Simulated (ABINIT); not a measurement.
Two runs on BN (Qingsongite).

```xyz
2
Lattice="0.0000 1.8075 1.8075 1.8075 0.0000 1.8075 1.8075 1.8075 0.0000" Properties=species:S:1:pos:R:3 pbc="T T T"
B     0.0000    0.0000    0.0000
N     0.9037    0.9038    0.9037
```

The cell and positions come from the Crystallography Open Database and are kept as given unless a step says otherwise.

The first (ABINIT, G0W0 on PBE, norm-conserving files, 6×6×6 mesh, 58 bands, screening to 217.7 eV, Godby-Needs plasmon pole) moved the gap on the mesh from 4.53 eV to 5.95 eV.

**Question.** What gap does the second give (ABINIT, QSGW on PBE, norm-conserving files, 6×6×6 mesh, 58 bands, screening to 217.7 eV, Godby-Needs plasmon pole, carried to self-consistency)?

6.67 eV, that is +0.72 eV from the first. Updating levels and orbitals weakens the screening, and without vertex terms the gap overshoots.

The 6×6×6 mesh is coarse for this cell, which bears on the long-range parts of exchange and screening.

In the updated screening the q = 0 part is built from Kohn-Sham bands under a rigid shift, the other q from the quasiparticle levels.

Wall times in the study that this comes from, which may hold more runs than are used here (ABINIT, PBE, BN, 2 atoms, cutoff 36 Ha), all on 4 MPI ranks of Intel Xeon 6975P-C (Granite Rapids), shared host:

| run | k-mesh | bands | screening cutoff | frequencies | runs | wall time |
| --- | --- | --- | --- | --- | --- | --- |
| SCF | 10×10×10 | – | – | – | 1 | 3.2 s |
| states at fixed density | 6×6×6 | 66 | – | – | 1 | 3.2 s |
| screening | 6×6×6 | 58 | 8 Ha | plasmon pole | 1 | 5.7 s |
| G0W0 self-energy | 6×6×6 | 58 | 8 Ha | plasmon pole | 1 | 2.1 s |
| QSGW self-energy, one cycle | 6×6×6 | 58 | 8 Ha | plasmon pole | 6 | 60 to 62 s each |
| screening, one cycle | 6×6×6 | 58 | 8 Ha | plasmon pole | 10 | 1.6 to 5.8 s each |

Each time is that of one step. Some steps read the files of earlier runs, which need not all be listed here.

[Paths, hosts, dates, memory and timing lines, banners, echoed tables and standing remarks are left out of the program output.]

[Logs are printed without paths, hosts, clocks, repeated set-up lines and the standing remarks that a program may print on its own settings, such as how far it seeks lower states.]

[Runs of the session that timed out or met a known fault of the program may be left out.]

[Hosts, paths, dates, database ids (printed as entryN), source tags and the programs' standing remarks are cut or masked in the printed files.]

[G0W0 gaps are taken among the corrected bands and points alone; a level outside them can change the order at an edge.]

[Where the unnamed code stands beside ABINIT at settings called matched, ABINIT's density can come from a denser mesh and the files from another edition; pairs whose starting gaps differed by over 0.03 eV were left out, so agreement reads better than it is.]
